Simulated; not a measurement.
**Preparing SiO2 (P3_121) as a host crystal**

Aim: the runs on the perfect crystal SiO2 (P3_121) that a defect calculation needs first.

Program: an electronic-structure code. Level of theory: plane-wave PAW DFT, r2SCAN; single point of the host's primitive cell on a dense mesh; PAW set soft_1, in the first sound run; inputs show where later runs differ. Results are calculated unless marked as measured.

## Step 1: The starting structure

The structure is trigonal, space group P3_121 (No. 152). The conventional cell has a = 4.847 Å, b = 4.847 Å, c = 5.335 Å, α = 90.00°, β = 90.00°, γ = 120.00°. Si has 4 O at 1.59 Å nearest. Nearest to O lie 2 Si at 1.59 Å. Farther neighbours and most contacts between anions are not listed.

## Step 2: Primitive cell on a dense mesh

A dense mesh gives the host's converged energy, against which the supercell's sampling is tested.

dense/input.yaml reads:

```yaml
crystal:
  lattice:
    - [4.8472855362, 0.0, 0.0]
    - [-2.4236427681, 4.1978724137, 0.0]
    - [0.0, 0.0, 5.3352867415]
  atoms:
    - { symbol: Si, position: [0.5310287163, 0.5310287163, 0.0] }
    - { symbol: Si, position: [0.0, 0.4689712837, 0.6666666667] }
    - { symbol: Si, position: [0.4689712837, 0.0, 0.3333333333] }
    - { symbol: O, position: [0.2690380509, 0.413212997, 0.7845842363] }
    - { symbol: O, position: [0.586787003, 0.8558250538, 0.1179175696] }
    - { symbol: O, position: [0.1441749462, 0.7309619491, 0.4512509029] }
    - { symbol: O, position: [0.413212997, 0.2690380509, 0.2154157637] }
    - { symbol: O, position: [0.7309619491, 0.1441749462, 0.5487490971] }
    - { symbol: O, position: [0.8558250538, 0.586787003, 0.8820824304] }
basis:
  ecutwfc: 500
  xc_grid: 2
hamiltonian:
  xc: r2scan
  pseudopotentials: { kind: paw, paw: { folder: soft_1 } }
kpoints:
  mp_grid: { grid: [7, 7, 5] }
scf:
  occupations: { method: fermi_dirac, width: 0.01 }
  max_iter: 80
```

Started as:

```
$ dft run input.yaml --threads 4 --pin off --max-ram 7536MiB --backend cpu --events-out ev --progress --plain --runs-dir out
```

Numbers of over 12 decimals in the logs are rounded to 6 here.

Log:

```text
Engine: dft, aarch64-unknown-linux-gnu
Pseudopotentials: kind: paw
Pseudopotential: Si, paw, valence charge 4, recommended cutoff 500 eV (meta_gga), soft_1/Si.paw
Pseudopotential: O, paw, valence charge 6, recommended cutoff 500 eV (meta_gga), soft_1/O.paw
Functional definition: r2SCAN
  parameter k0 = 0.174
  parameter k1 = 0.065
  parameter a1 = 4.9479
  exchange = r2scan_x(k0 = k0, k1 = k1, a1 = a1)
  correlation = r2scan_c
Crystal: 9 atoms, lattice volume = 108.564 Å³
Basis set: ecut = 500 eV, 2749 PW (Γ), exchange–correlation on 72×72×80 points (8 copies of the dense FFT grid, shifted against one another)
Bands: 33, of which v1, the nominal top of the filled ones, is band 24 counted from 1 (23 counted from 0)
Symmetry: 6 space group operations
Space group: P3121 (ITA 152), of the structure as read, at distance tolerance 4.8e-5 Å
k-points: 32 of 245 (time reversal used)
Non-local potential: Si, projectors of the file, l = 0: 2, l = 1: 2, l = 2: 1
Non-local potential: O, projectors of the file, l = 0: 2, l = 1: 2, l = 2: 1
PAW form: soft (Blöchl's): semilocal exchange-correlation on the pseudo side does not see the compensation charge
PAW frozen core: Si, regenerated for the run's functional (the file was generated under x = pbe(κ = 0.804, μ = 0.219515), c = pbe(β = 0.066725))
PAW frozen core: O, regenerated for the run's functional (the file was generated under x = pbe(κ = 0.804, μ = 0.219515), c = pbe(β = 0.066725))
PAW one-centre angular grid: Si, 302 points (default); XC on 160 Gauss nodes
PAW one-centre angular grid: O, 302 points (default); XC on 160 Gauss nodes
Initial density: superposition of atomic densities (chi_scale 0.1, normalization cell, long waves kept (reshape's long-wave potential 0.01 eV rms))
Initial wavefunctions: pseudopotential atomic-orbital guess
Functional: x = r2scan, c = r2scan; τ floored in thin density (d = 2e-4 eV/Å³)
SCF iter   1: F=—  HF=-5344.091858 eV  |F-HF|=—  |Δ(HF+E_count)|=         —  Δρ=1.39e-1  dr2=1.86e1  dr2_τ=2.23e0  ethr=3.10e-3  ⟨swp⟩=7.3  Hψ=5569  notcnv=0
preconditioner: auto → Resta (q_TF=auto, 2.381 Å⁻¹)  ε∞=2.6  [insulator: Δε(μ)=8.243 eV  Ē_g=19.797 eV  σ=0.010 eV  W_gap=1.00  n_scr=22 (ndim 8)  ℏωp=24.7 eV  f_vac=0.000  D(μ)=0.00/eV (n_scr^D=0)  ε∞_Penn≈2.6]
SCF iter   2: F=—  HF=-5339.707435 eV  |F-HF|=—  |Δ(HF+E_count)|=    4.38e0  Δρ=4.52e-2  dr2=1.13e0  dr2_τ=3.71e-1  ethr=3.10e-3  ⟨swp⟩=3.6  Hψ=2679  notcnv=0  defer=81
SCF iter   3: F=—  HF=-5340.095182 eV  |F-HF|=—  |Δ(HF+E_count)|=   3.88e-1  Δρ=2.23e-2  dr2=2.90e-1  dr2_τ=2.16e-2  ethr=2.35e-3  ⟨swp⟩=3.0  Hψ=1295  notcnv=0  defer=49
automatic band count: iteration 3 solves 32 bands in place of 33: the levels show a gap, and the empty bands left out lie too high to hold charge; the band table lists the bands solved (type scf.n_extra_bands for more)
SCF iter   4: F=—  HF=-5340.147223 eV  |F-HF|=—  |Δ(HF+E_count)|=   5.20e-2  Δρ=1.68e-3  dr2=1.74e-3  dr2_τ=2.75e-4  ethr=6.05e-4  ⟨swp⟩=4.0  Hψ=2141  notcnv=0  defer=49
SCF iter   5: F=—  HF=-5340.148718 eV  |F-HF|=—  |Δ(HF+E_count)|=   1.50e-3  Δρ=2.33e-4  dr2=6.60e-5  dr2_τ=8.13e-6  ethr=3.62e-6  ⟨swp⟩=3.2  Hψ=2055  notcnv=0  defer=62
SCF iter   6: F=—  HF=-5340.148787 eV  |F-HF|=—  |Δ(HF+E_count)|=   6.90e-5  Δρ=5.50e-5  dr2=2.58e-6  dr2_τ=3.59e-7  ethr=1.38e-7  ⟨swp⟩=2.2  Hψ=1762  notcnv=0  defer=62
SCF iter   7: F=-5340.148789 eV  HF=-5340.148789 eV  |F-HF|=3.56e-8  |Δ(HF+E_count)|=   2.27e-6  Δρ=7.00e-6  dr2=5.39e-8  dr2_τ=5.28e-9  ethr=2.26e-10  ⟨swp⟩=2.7  Hψ=3370  notcnv=0
SCF 1 converged in 7 iterations: F = -5340.148789 eV  dr2 = 5.39e-8
  greatest PAW one-centre occupation: 0.871 electrons in one spin orbital (limit 2), on the O atom at site 8 (counted from 0), in its partial waves of l = 0
SCF converged after 7 iterations
Free energy (F): -5340.148789 eV
Harris-Foulkes:  -5340.148789 eV  (|F-HF|=3.56e-8)
Internal energy: -5340.148789 eV  (E = F + TS)
E sigma→0 (E₀):  -5340.148789 eV
Fermi energy:    5.882405 eV
--- Per-component energies (eV) ---
  E_band       = -228.689121
  E_kinetic    = 1184.479735
  E_local      = -2898.689913  (includes V_loc(G=0)·N_el)
  E_nonlocal   = 377.132733
  E_hartree    = 1063.712434
  E_xc         = -592.876812
  E_vxc        = -781.276573  (∫ρ·V_xc dr)
  E_paw        = -2552.617583  (= ΣΔE_a)
  E_vpaw       = -286.373410  (= ΣTr[D̂ρ^β])
  E_aug_tail   = 0.001700  (compensation charges beyond the density's cutoff)
  E_vtau       = 48.617554  (kinetic-family band-sum trace: ∫τ·v_τ [+ j·A + Jᵃ·Aᵃ] dr)
  E_ewald      = -1920.870136
  E_core_change = -0.420946  (= ΣΔE_core)
  E_smearing   = -0.000000  (= −TS)
  E_closure    = 0.000000  (closes the sum)
  Σ components = -5340.148789   (vs F -5340.148789, Δ=0.00e0)
```

Run time: 6 s. Hardware: 4 threads of Arm Neoverse V1, shared host; peak memory 0.42 GiB.

Reading the cycles: dr2 is the Hartree energy of the density residual (eV), the measure of convergence; HF is the Harris–Foulkes estimate of the energy, which meets the free energy F at convergence.

## Step 3: Self-consistent run

This step: plane-wave PAW DFT, r2SCAN; single point of the defect-free supercell, a test of its k-points; PAW set soft_1.

System of this step: SiO2 (P3_121). The cell holds 72 atoms: 24 Si and 48 O. Its edges and angles: a = 9.695 Å, b = 9.695 Å, c = 10.671 Å, α = 90.0°, β = 90.0°, γ = 120.0°.

pristine.sampling/input.yaml reads:

```yaml
crystal:
  lattice:
    - [9.6945710723, 0.0, 0.0]
    - [-4.8472855362, 8.3957448274, 0.0]
    - [0.0, 0.0, 10.670573483]
  atoms:
    - { symbol: Si, position: [0.2655143582, 0.2655143582, 0.0] }
    - { symbol: Si, position: [0.0, 0.2344856418, 0.3333333334] }
    - { symbol: Si, position: [0.2344856418, 0.0, 0.1666666666] }
    - { symbol: O, position: [0.1345190254, 0.2066064985, 0.3922921182] }
    - { symbol: O, position: [0.2933935015, 0.4279125269, 0.0589587848] }
    - { symbol: O, position: [0.0720874731, 0.3654809746, 0.2256254514] }
    - { symbol: O, position: [0.2066064985, 0.1345190254, 0.1077078818] }
    - { symbol: O, position: [0.3654809746, 0.0720874731, 0.2743745486] }
    - { symbol: O, position: [0.4279125269, 0.2933935015, 0.4410412152] }
    - { symbol: Si, position: [0.2655143582, 0.2655143582, 0.5] }
    - { symbol: Si, position: [0.0, 0.2344856418, 0.8333333333] }
    - { symbol: Si, position: [0.2344856418, 0.0, 0.6666666666] }
    - { symbol: O, position: [0.1345190254, 0.2066064985, 0.8922921182] }
    - { symbol: O, position: [0.2933935015, 0.4279125269, 0.5589587848] }
    - { symbol: O, position: [0.0720874731, 0.3654809746, 0.7256254514] }
    - { symbol: O, position: [0.2066064985, 0.1345190254, 0.6077078818] }
    - { symbol: O, position: [0.3654809746, 0.0720874731, 0.7743745486] }
    - { symbol: O, position: [0.4279125269, 0.2933935015, 0.9410412152] }
    - { symbol: Si, position: [0.2655143582, 0.7655143582, 0.0] }
    - { symbol: Si, position: [0.0, 0.7344856418, 0.3333333334] }
    - { symbol: Si, position: [0.2344856418, 0.5, 0.1666666666] }
    - { symbol: O, position: [0.1345190254, 0.7066064985, 0.3922921182] }
    - { symbol: O, position: [0.2933935015, 0.9279125269, 0.0589587848] }
    - { symbol: O, position: [0.0720874731, 0.8654809746, 0.2256254514] }
    - { symbol: O, position: [0.2066064985, 0.6345190254, 0.1077078818] }
    - { symbol: O, position: [0.3654809746, 0.5720874731, 0.2743745486] }
    - { symbol: O, position: [0.4279125269, 0.7933935015, 0.4410412152] }
    - { symbol: Si, position: [0.2655143582, 0.7655143582, 0.5] }
    - { symbol: Si, position: [0.0, 0.7344856418, 0.8333333333] }
    - { symbol: Si, position: [0.2344856418, 0.5, 0.6666666666] }
    - { symbol: O, position: [0.1345190254, 0.7066064985, 0.8922921182] }
    - { symbol: O, position: [0.2933935015, 0.9279125269, 0.5589587848] }
    - { symbol: O, position: [0.0720874731, 0.8654809746, 0.7256254514] }
    - { symbol: O, position: [0.2066064985, 0.6345190254, 0.6077078818] }
    - { symbol: O, position: [0.3654809746, 0.5720874731, 0.7743745486] }
    - { symbol: O, position: [0.4279125269, 0.7933935015, 0.9410412152] }
    - { symbol: Si, position: [0.7655143582, 0.2655143582, 0.0] }
    - { symbol: Si, position: [0.5, 0.2344856418, 0.3333333334] }
    - { symbol: Si, position: [0.7344856418, 0.0, 0.1666666666] }
    - { symbol: O, position: [0.6345190254, 0.2066064985, 0.3922921182] }
    - { symbol: O, position: [0.7933935015, 0.4279125269, 0.0589587848] }
    - { symbol: O, position: [0.5720874731, 0.3654809746, 0.2256254514] }
    - { symbol: O, position: [0.7066064985, 0.1345190254, 0.1077078818] }
    - { symbol: O, position: [0.8654809746, 0.0720874731, 0.2743745486] }
    - { symbol: O, position: [0.9279125269, 0.2933935015, 0.4410412152] }
    - { symbol: Si, position: [0.7655143582, 0.2655143582, 0.5] }
    - { symbol: Si, position: [0.5, 0.2344856418, 0.8333333333] }
    - { symbol: Si, position: [0.7344856418, 0.0, 0.6666666666] }
    - { symbol: O, position: [0.6345190254, 0.2066064985, 0.8922921182] }
    - { symbol: O, position: [0.7933935015, 0.4279125269, 0.5589587848] }
    - { symbol: O, position: [0.5720874731, 0.3654809746, 0.7256254514] }
    - { symbol: O, position: [0.7066064985, 0.1345190254, 0.6077078818] }
    - { symbol: O, position: [0.8654809746, 0.0720874731, 0.7743745486] }
    - { symbol: O, position: [0.9279125269, 0.2933935015, 0.9410412152] }
    - { symbol: Si, position: [0.7655143582, 0.7655143582, 0.0] }
    - { symbol: Si, position: [0.5, 0.7344856418, 0.3333333334] }
    - { symbol: Si, position: [0.7344856418, 0.5, 0.1666666666] }
    - { symbol: O, position: [0.6345190254, 0.7066064985, 0.3922921182] }
    - { symbol: O, position: [0.7933935015, 0.9279125269, 0.0589587848] }
    - { symbol: O, position: [0.5720874731, 0.8654809746, 0.2256254514] }
    - { symbol: O, position: [0.7066064985, 0.6345190254, 0.1077078818] }
    - { symbol: O, position: [0.8654809746, 0.5720874731, 0.2743745486] }
    - { symbol: O, position: [0.9279125269, 0.7933935015, 0.4410412152] }
    - { symbol: Si, position: [0.7655143582, 0.7655143582, 0.5] }
    - { symbol: Si, position: [0.5, 0.7344856418, 0.8333333333] }
    - { symbol: Si, position: [0.7344856418, 0.5, 0.6666666666] }
    - { symbol: O, position: [0.6345190254, 0.7066064985, 0.8922921182] }
    - { symbol: O, position: [0.7933935015, 0.9279125269, 0.5589587848] }
    - { symbol: O, position: [0.5720874731, 0.8654809746, 0.7256254514] }
    - { symbol: O, position: [0.7066064985, 0.6345190254, 0.6077078818] }
    - { symbol: O, position: [0.8654809746, 0.5720874731, 0.7743745486] }
    - { symbol: O, position: [0.9279125269, 0.7933935015, 0.9410412152] }
basis:
  ecutwfc: 500
  xc_grid: 2
hamiltonian:
  xc: r2scan
  pseudopotentials: { kind: paw, paw: { folder: soft_1 } }
kpoints:
  mp_grid: { grid: [1, 1, 1], shift: [0.25, 0.25, 0.25] }
scf:
  occupations: { method: fermi_dirac, width: 0.01 }
  max_iter: 80
```

Log:

```text
[...]
Crystal: 72 atoms, lattice volume = 868.512 Å³
Basis set: ecut = 500 eV, 22125 PW (Γ), exchange–correlation on 144×144×160 points (8 copies of the dense FFT grid, shifted against one another)
Bands: 264, of which v1, the nominal top of the filled ones, is band 192 counted from 1 (191 counted from 0)
Symmetry: 8 space group operations
k-points: 1
[...]
SCF iter   1: F=—  HF=-42752.746608 eV  |F-HF|=—  |Δ(HF+E_count)|=         —  Δρ=1.38e-1  dr2=1.48e2  dr2_τ=1.78e1  ethr=3.10e-3  ⟨swp⟩=6.0  Hψ=1181  notcnv=0  defer=23
[...]
SCF iter   9: F=-42721.201226 eV  HF=-42721.201226 eV  |F-HF|=3.51e-8  |Δ(HF+E_count)|=   2.83e-9  Δρ=3.85e-6  dr2=8.98e-8  dr2_τ=3.19e-9  ethr=2.26e-10  ⟨swp⟩=3.0  Hψ=562  notcnv=0
SCF 1 converged in 9 iterations: F = -42721.201226 eV  dr2 = 8.98e-8
[...]
SCF converged after 9 iterations
Free energy (F): -42721.201226 eV
[...]
Internal energy: -42721.201226 eV  (E = F + TS)
E sigma→0 (E₀):  -42721.201226 eV
Fermi energy:    6.272283 eV
[...]
```

Wall time 16 s (4 threads); peak memory 1.9 GiB.

This step gave:

| Property | Result |
| --- | --- |
| energy over dense mesh | -1.52e-4 eV/atom |

(Continued in part 2 of 3.)

[Logs are printed without paths, hosts, clocks, repeated set-up lines and the standing remarks that a program may print on its own settings, such as how far it seeks lower states.]

[Hosts, paths, dates, database ids (printed as entryN), source tags and the programs' standing remarks are cut or masked in the printed files.]

[Runs of the host that timed out are not shown.]

[For some hosts the program warned that the k-mesh of the response run may be too coarse for force constants and the static dielectric constant; such warnings are not always shown.]
